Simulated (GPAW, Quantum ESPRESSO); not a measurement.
# CaIn (Pm-3m): the In K absorption edge, part 2 of 4

Aim: the In K edge of CaIn (Pm-3m) by two routes, a Lanczos recursion (XSpectra) and a sum over empty bands (GPAW), to see which features are robust.

Quantum ESPRESSO 7.5 and GPAW 26.7.0; core-hole supercells, plane-wave PAW LDA.

So far. Step 2 (The field without a hole (Quantum ESPRESSO)): On this mesh the highest filled and lowest empty levels lie 0.46 eV apart, but the smearing tails reach them, so the set-up went on as for a metal, with the excited electron kept in a neutral cell. Step 3 (Spectrum without a core hole, In atom 1 (Quantum …): Main maxima below 30 eV (height): 9.7 eV (1.09) and 28.7 eV (1.18). A K edge sees empty p states on the absorber.

## Step 6: Supercell with XCH, In atom 1 (Quantum ESPRESSO)

Level of this step: plane-wave PAW DFT, LDA, scalar-relativistic, self-consistent field (Quantum ESPRESSO).

The holes are 5.4 Å apart. The excited electron is kept in the cell, where it fills the lowest empty states and screens the hole.

Contents of scf.in:

```
&control
   calculation='scf', prefix='x', pseudo_dir='../pp', outdir='tmp', tprnfor=.true.
/
&system
   ibrav=0, nat=4, ntyp=3, nbnd=29
   ecutwfc=45, ecutrho=310
   occupations='smearing', smearing='mv', degauss=0.015
/
&electrons
   conv_thr=4.0e-08, electron_maxstep=120
   mixing_beta=0.5
/
ATOMIC_SPECIES
In0 1.0 In.lda-dn-kjpaw-1sch.UPF
In 1.0 In.lda-dn-kjpaw.UPF
Ca 1.0 Ca.lda-spn-kjpaw.UPF
CELL_PARAMETERS angstrom
  3.84336532 0.00000000 3.84336532
  0.00000000 3.84336532 3.84336532
  -3.84336532 -3.84336532 0.00000000
ATOMIC_POSITIONS crystal
In0  0.25000000 0.25000000 0.75000000
In   0.75000000 0.75000000 0.25000000
Ca   0.00000000 0.00000000 0.00000000
Ca   0.50000000 0.50000000 0.50000000
K_POINTS automatic
6 6 6 0 0 0
```

On the command line:

```bash
$ OMP_NUM_THREADS=1 mpirun --oversubscribe --bind-to none -np 4 pw.x -nk 4 -in scf.in > scf.out
```

Numbers of over 12 decimals in the logs are rounded to 6 here.

Output:

```text
     [... banner and references ...]
[banner, memory and clock lines left out]
using ibrav=0 with symmetry is DISCOURAGED, use correct ibrav instead

     G-vector sticks info

     bravais-lattice index     =            0
     lattice parameter (alat)  =      10.2713  a.u.
     unit-cell volume          =     766.2343 (a.u.)^3
     number of atoms/cell      =            4
     number of atomic types    =            3
     number of electrons       =        47.00
     number of Kohn-Sham states=           29
     kinetic-energy cutoff     =      45.0000  Ry
     charge density cutoff     =     310.0000  Ry
     scf convergence threshold =      4.0E-08
     mixing beta               =       0.5000
     number of iterations used =            8  plain     mixing
     Exchange-correlation= SLA  PZ   NOGX NOGC
                           (   1   1   0   0   0   0   0)

     celldm(1)=  10.271303  celldm(2)=   0.000000  celldm(3)=   0.000000
     celldm(4)=   0.000000  celldm(5)=   0.000000  celldm(6)=   0.000000

     crystal axes: (cart. coord. in units of alat)
               a(1) = (   0.707107   0.000000   0.707107 )
               a(2) = (   0.000000   0.707107   0.707107 )
               a(3) = (  -0.707107  -0.707107   0.000000 )

     reciprocal axes: (cart. coord. in units 2 pi/alat)
               b(1) = (  0.707107 -0.707107  0.707107 )
               b(2) = ( -0.707107  0.707107  0.707107 )
               b(3) = ( -0.707107 -0.707107  0.707107 )

     PseudoPot. #1 for In:     Pseudo is Projector augmented-wave + core cor, Zval = 14.0

     PseudoPot. #2 for In:     Pseudo is Projector augmented-wave + core cor, Zval = 13.0

[...]
k = 0.1179 0.5893-0.1179 (  3914 PWs)   bands (ev):

[...]
k = 0.0000 0.4714-0.0000 (  3944 PWs)   bands (ev):

[...]
k = 0.7071 0.0000-0.7071 (  3892 PWs)   bands (ev):

[...]
k =-0.2357-0.0000 0.4714 (  3915 PWs)   bands (ev):

[...]
k =-0.3536-0.1179 0.5893 (  3916 PWs)   bands (ev):

[...]
10.1872  10.2591  10.4219  10.4268  11.8263

          k = 0.2357-0.7071-0.0000 (  3922 PWs)   bands (ev):

[...]
-12.4776 -12.4724 -12.4696 -12.4531 -12.4523  -5.6654  -5.6611  -5.6588
    -5.6265  -5.6215   1.7988   3.3327   5.2552   6.1035   7.4977   9.1335
     9.8032  10.2613  10.2823  10.9368  11.8324

     the Fermi energy is     8.6972 ev

!    total energy              =   -1052.44935921 Ry
     total all-electron energy =    -24161.721820 Ry
     estimated scf accuracy    <       0.00000002 Ry
     smearing contrib. (-TS)   =       0.00006199 Ry
     internal energy E=F+TS    =   -1052.44942120 Ry

     The total energy is F=E-TS. E is the sum of the following terms:
     one-electron contribution =    -150.94811289 Ry
     hartree contribution      =     103.78000007 Ry
     xc contribution           =    -117.30994115 Ry
     ewald contribution        =    -280.26978654 Ry
     one-center paw contrib.   =    -607.70158068 Ry

     convergence has been achieved in   7 iterations

     Forces acting on atoms (cartesian axes, Ry/au):

     atom    1 type  1   force =     0.00000000   -0.00000000   -0.00000000
     atom    2 type  2   force =    -0.00000000   -0.00000000    0.00000000
     atom    3 type  3   force =    -0.00000000   -0.00000000    0.00000000
     atom    4 type  3   force =     0.00000000    0.00000000   -0.00000000

     Total force =     0.000000     Total SCF correction =     0.000000

     XML data file, charge density, pseudopotentials, collected wavefunctions
```

Wall time 13 s (4 MPI ranks of Arm Neoverse V2, shared host); peak memory 0.15 GiB; 53 s of CPU time.

Energy with the hole: -328736.972 eV, cores included.

## Step 7: Spectrum with XCH, In atom 1 (Quantum ESPRESSO)

The Lanczos recursion gives the spectrum without computing empty bands; each polarisation needs a run of its own on the full k mesh. xe0 is set between filled and empty states, and states below it are cut, here at the Fermi level, which holds the excited electron. The file of filecore holds the core orbital, taken from the hole-free data set.

Contents of xspectra.in:

```
&input_xspectra
   calculation='xanes_dipole', edge='K'
   prefix='x', outdir='tmp', xiabs=1, xe0=8.6972
   xonly_plot=.false., x_save_file='xanes.sav'
   xniter=3000, xcheck_conv=20, xerror=0.005
   xcoordcrys=.false., xepsilon(1)=1, xepsilon(2)=0, xepsilon(3)=0
/
&plot
   xnepoint=501, xemin=-10, xemax=70, terminator=.true., cut_occ_states=.true.
   xgamma=0.4
/
&pseudos
   filecore='../In.wfc'
/
&cut_occ
   cut_desmooth=0.1, cut_stepl=0.05, cut_stepu=0.05, cut_ierror=1e-5
/
5 5 5 0 0 0
```

On the command line:

```bash
$ OMP_NUM_THREADS=1 mpirun --oversubscribe --bind-to none -np 4 xspectra.x -nk 4 -in xspectra.in > xspectra.out
```

Output:

```text
     [... banner and references ...]
Reading input_file

     calculation: xanes_dipole

     xepsilon  [cartesian coordinates]:   1.000000   0.000000   0.000000

     xonly_plot: FALSE
        => complete calculation: Lanczos + spectrum plot

     filecore (core-wavefunction file): ../In.wfc

     main plot parameters:
        cut_occ_states: TRUE
        gamma_mode:  constant
        -> using xgamma [eV]:  0.40
        xemin [eV]: -10.00
        xemax [eV]:  70.00
        xnepoint:  501
        xe0 [eV]:   8.697200 (energy zero read in input file)

     WARNING: variable ef_r is obsolete

                      Reading SCF save directory: x.save

     tmp/x.save/

     Exchange-correlation= PZ
                           (   1   1   0   0   0   0   0)

     G-vector sticks info

                           Getting the Fermi energy

     From SCF save directory:
        ehomo [eV]:    8.8883 (highest occupied level)
        elumo [eV]:    9.1075 (lowest occupied level)
        ef    [eV]:    8.8883

     -> ef (in eV) will be written in x_save_file

                           Energy zero of the spectrum

     -> ef will NOT be used as energy zero of the spectrum
       (because xe0 read in input file)

     G-vector sticks info

     bravais-lattice index     =            0
     lattice parameter (alat)  =      10.2713  a.u.
     unit-cell volume          =     766.2343 (a.u.)^3
     number of atoms/cell      =            4
     number of atomic types    =            3
     number of electrons       =        47.00
     number of Kohn-Sham states=           29
     kinetic-energy cutoff     =      45.0000  Ry
     charge density cutoff     =     310.0000  Ry
     Exchange-correlation= PZ
                           (   1   1   0   0   0   0   0)

     celldm(1)=  10.271303  celldm(2)=   0.000000  celldm(3)=   0.000000
     celldm(4)=   0.000000  celldm(5)=   0.000000  celldm(6)=   0.000000

     crystal axes: (cart. coord. in units of alat)
               a(1) = (   0.707107   0.000000   0.707107 )
               a(2) = (   0.000000   0.707107   0.707107 )
               a(3) = (  -0.707107  -0.707107   0.000000 )

     reciprocal axes: (cart. coord. in units 2 pi/alat)
               b(1) = (  0.707107 -0.707107  0.707107 )
               b(2) = ( -0.707107  0.707107  0.707107 )
               b(3) = ( -0.707107 -0.707107  0.707107 )

     PseudoPot. #1 for In:     Pseudo is Projector augmented-wave + core cor, Zval = 14.0

     PseudoPot. #2 for In:     Pseudo is Projector augmented-wave + core cor, Zval = 13.0

     PseudoPot. #3 for Ca:     Pseudo is Projector augmented-wave + core cor, Zval = 10.0

     atomic species   valence    mass     pseudopotential
     In0              14.00     1.00000     In( 1.00)
     In               13.00     1.00000     In( 1.00)
     Ca               10.00     1.00000     Ca( 1.00)

     48 Sym. Ops., with inversion, found

   Cartesian axes

     site n.     atom                  positions (alat units)
         1        In0    tau(   1) = (  -0.3535534  -0.3535534   0.3535534  )
         2        In     tau(   2) = (   0.3535534   0.3535534   1.0606602  )
         3        Ca     tau(   3) = (   0.0000000   0.0000000   0.0000000  )
         4        Ca     tau(   4) = (   0.0000000   0.0000000   0.7071068  )

     number of k points=   125  Marzari-Vanderbilt smearing, width (Ry)=  0.0150

     Number of k-points >= 100: set verbosity='high' to print them.

     Dense  grid:    70721 G-vectors     FFT dimensions: (  60,  60,  60)

     Smooth grid:    30923 G-vectors     FFT dimensions: (  48,  48,  48)

     The potential is recalculated from file :
     tmp/x.save/charge-density

     Starting wfcs are   34 atomic wfcs
     Checking if some PAW data can be deallocated...

               Reading core wavefunction file for the absorbing atom

     ../In.wfc successfully read

                              Attributing the PAW radii
                     for the absorbing atom [units: Bohr radius]

        PAW proj 1: r_paw(l= 0)= 3.00  (1.5*r_cut)
        PAW proj 2: r_paw(l= 0)= 3.00  (1.5*r_cut)
        PAW proj 3: r_paw(l= 1)= 3.75  (1.5*r_cut)
        PAW proj 4: r_paw(l= 1)= 3.75  (1.5*r_cut)
        PAW proj 5: r_paw(l= 2)= 2.55  (1.5*r_cut)
        PAW proj 6: r_paw(l= 2)= 2.55  (1.5*r_cut)

        NB: The calculation will not necessary use all these r_paw values.
            - For a edge in the electric-dipole approximation,
              only the r_paw(l=1) values are used.
            - For a K edge in the electric-quadrupole approximation,
              only the r_paw(l=2) values are used.

            - For a L2 or L3 edge in the electric-quadrupole approximation,

              all projectors (s, p and d) are used.

                          Starting XANES calculation
                     in the electric dipole approximation

     Method of calculation based on the Lanczos recursion algorithm
        - STEP 1: Construction of a kpoint-dependent Lanczos basis,
          in which the Hamiltonian is tridiagonal (each 'iter'
          corresponds to the calculation of one more Lanczos vector)
        - STEP 2: Calculation of the cross-section as a continued fraction
          averaged over the k-points.

     ... Begin STEP 1 ...

        Radial transition matrix element(s) used in the calculation of the
        initial vector of the Lanczos basis (|tilde{phi}_abs> normalized)
        | For PAW proj. (l=1) #1: radial matrix element =   0.001086855
        | For PAW proj. (l=1) #2: radial matrix element =   0.001539372

NB: the    32 k-point are not all listed below because npool=  4
        |-------------------------------------------------------------
        ! k-point #     1:  ( 0.0000,  0.0000,  0.0000),  0.0160,   1
        |-------------------------------------------------------------
 okvan= T
        |   Norm of the initial Lanczos vector: 0.18409606E-02
        |   Estimated error at iter     20:   1.01150361
        |   Estimated error at iter     40:   0.56082273
        |   Estimated error at iter     60:   0.55838406
        |   Estimated error at iter     80:   0.11818446
        |   Estimated error at iter    100:   0.12432129
[...]
!   => CONVERGED at iter    140 with error=  0.00000344
        |-------------------------------------------------------------
        ! k-point #     2:  (-0.1414, -0.1414,  0.1414),  0.0160,   1
        |-------------------------------------------------------------
 okvan= T
        |   Norm of the initial Lanczos vector: 0.18409616E-02
[...]
!   => CONVERGED at iter    480 with error=  0.00265149
        |-------------------------------------------------------------
     [... 29 further k-points ...]
        ! k-point #    32:  (-0.1414, -0.1414,  0.4243),  0.0160,   1
        |-------------------------------------------------------------
 okvan= T
        |   Norm of the initial Lanczos vector: 0.18409619E-02
[...]
|   Estimated error at iter    520:   0.00830853
        |   Estimated error at iter    540:   0.00705364
        |   Estimated error at iter    560:   0.01077368
        !   => CONVERGED at iter    580 with error=  0.00430033

     Results of STEP 1 successfully written in x_save_file
     x_save_file name:
     ->  xanes.sav
     x_save_file version:  2

     ... End STEP 1 ...

     ... Begin STEP 2 ...

     The spectrum is calculated using the following parameters:
        xe0 [eV]:    8.6972
        the occupied states are elimintate from the spectrum
        xemin [eV]: -10.00
        xemax [eV]:  70.00
        xnepoint:  501
        constant broadening parameter [eV]:    0.400
        Core level energy [eV]: -0.2794E+05
         (from electron binding energy of neutral atoms in X-ray data booklet)

     Cross-section successfully written in xanes.dat

     ... End STEP 2 ...

                                END JOB XSpectra
```

Elapsed: 43 s, on 4 MPI ranks; peak memory 0.12 GiB.

The In K spectrum, In atom 1, excited-electron core hole (neutral cell) (energy from the energy zero of the input (xe0, at the border of filled and empty states); intensity scaled to a mean of 1 over the first 20 eV; folded afterwards to Lorentzian half width 3.96 eV; the points at xe0, where the cut of filled states can leave a spike, are interpolated):

```tsv
E (eV)	intensity
-2.0	0.45
-1.4	0.51
-0.8	0.58
-0.2	0.64
0.4	0.71
1.0	0.77
1.6	0.82
2.2	0.87
2.8	0.91
3.4	0.95
4.0	0.99
4.6	1.03
5.2	1.07
5.8	1.09
6.4	1.11
7.0	1.11
7.6	1.11
8.2	1.10
8.8	1.09
9.4	1.08
10.0	1.07
10.6	1.06
11.2	1.05
11.8	1.03
12.4	1.02
13.0	1.02
13.6	1.01
14.2	1.01
14.8	1.01
15.4	1.01
16.0	1.01
16.6	1.01
17.2	1.00
17.8	1.00
18.4	0.99
19.0	0.98
19.6	0.98
20.2	0.97
20.8	0.97
21.4	0.96
22.0	0.96
22.6	0.96
23.2	0.97
23.8	0.97
24.4	0.98
25.0	0.98
25.6	0.98
26.2	0.98
26.8	0.98
27.4	0.98
28.0	0.97
28.6	0.96
29.2	0.95
29.8	0.94
30.4	0.93
31.0	0.91
31.6	0.90
```

Main maxima below 30 eV (height): 7.1 eV (1.11) and 26.3 eV (0.98). 

## Step 8: The field without a hole (GPAW)

The second program starts from its own ground state, on the same cell and functional.

Contents of scf.py:

```python
import numpy as np
from ase import Atoms
from ase.parallel import parprint, paropen
from gpaw import GPAW, PW, FermiDirac, Mixer, MixerDif, setup_paths
from gpaw.test import gen
setup_paths.insert(0, '.')
gen('In', name='nch1s', xcname='LDA', corehole=(1, 0, 0), write_xml=True)
from gpaw.mpi import world
world.barrier()

atoms = Atoms('InCa',
    cell=[[3.84336532, 0, 0],
     [0, 3.84336532, 0],
     [0, 0, 3.84336532]],
    scaled_positions=[[0.5, 0.5, 0.5],
     [0, 0, 0]],
    pbc=True)
atoms.calc = calc = GPAW(legacy_gpaw=True, mode=PW(500, force_complex_dtype=True), xc='LDA', setups={0: 'nch1s'},
    kpts={'size': (7, 7, 7), 'gamma': True}, occupations=FermiDirac(0.05),
    charge=0, mixer=Mixer(0.1, 5, 50), maxiter=150,
    convergence={'density': 0.0001, 'eigenstates': 1e-6}, txt='scf.txt')
energy = atoms.get_potential_energy() + calc.get_reference_energy()
ef = calc.get_fermi_level()
out = dict(energy=energy, fermi=ef, forces=atoms.get_forces().tolist())
parprint(f'all-electron energy {energy:.4f} eV, Fermi level {ef:.4f} eV')
ev = np.array([[calc.get_eigenvalues(k, s) for k in range(len(calc.get_ibz_k_points()))] for s in range(calc.get_number_of_spins())])
out['homo'], out['lumo'], out['counts'] = ev[ev < ef].max(), ev[ev > ef].min(), sorted(set((ev < ef).sum((0, 2)).tolist()))
out['filled'] = (ev[:, 0] < ef).sum(1).tolist()
import json
with paropen('out.json', 'w') as f:
    json.dump(out, f)
```

On the command line:

```bash
$ OMP_NUM_THREADS=1 mpirun -n 4 gpaw python scf.py
```

Output:

```text
Input parameters:
  convergence: {density: 0.0001,
                eigenstates: 1e-06}
  kpts: {gamma: True,
         size: (7, 7, 7)}
  maxiter: 150
  mixer: {backend: pulay,
          beta: 0.1,
          method: separate,
          nmaxold: 5,
          weight: 50}
  mode: {ecut: 500.0,
         force_complex_dtype: True,
         name: pw}
  occupations: {fixmagmom: False,
                name: fermi-dirac,
[...]
*s    :     0.688594
5p(1) :    -0.099218     1.008179
*p    :     0.900782
4d(10):    -0.688051     0.308169
*d    :     0.311949
--------------------------------

Diagonalizing with gridspacing h=0.050

state   all-electron     PAW
-------------------------------
5s:      -0.311406    -0.312130
5p:      -0.099218    -0.099945
4d:      -0.688051    -0.689005
*f:                    0.063553
-------------------------------
all-electron energy -178307.5718 eV, Fermi level 5.3672 eV
[key lines of the parts left out:]
Converged after 12 iterations.
Dipole moment: (0.000000, 0.000000, 0.000000) |e|*Ang
Free energy:     -6.874482
Fermi level: 5.36724
```

Hardware: 4 MPI ranks.

The mesh shows no gap, so the system is treated as a metal and the core electron is put at the Fermi level (neutral cell).

[end of part 2 of 4]

[Banner, clock and machine lines of the logs are left out without a mark of their own.]

[Logs are printed without paths, hosts, clocks, repeated set-up lines and the standing remarks that a program may print on its own settings, such as how far it seeks lower states.]

[Hosts, paths, dates, database ids (printed as entryN), source tags and the programs' standing remarks are cut or masked in the printed files.]

[Lists of maxima count a maximum above −3 eV only where it reaches 4 % of the highest in the window and stands out from its surroundings by 2 % of it (1.5 % where it reaches 55 %); shoulders and weaker maxima are passed over, and of the rest the first, up to two pre-edge ones and the few strongest are named.]
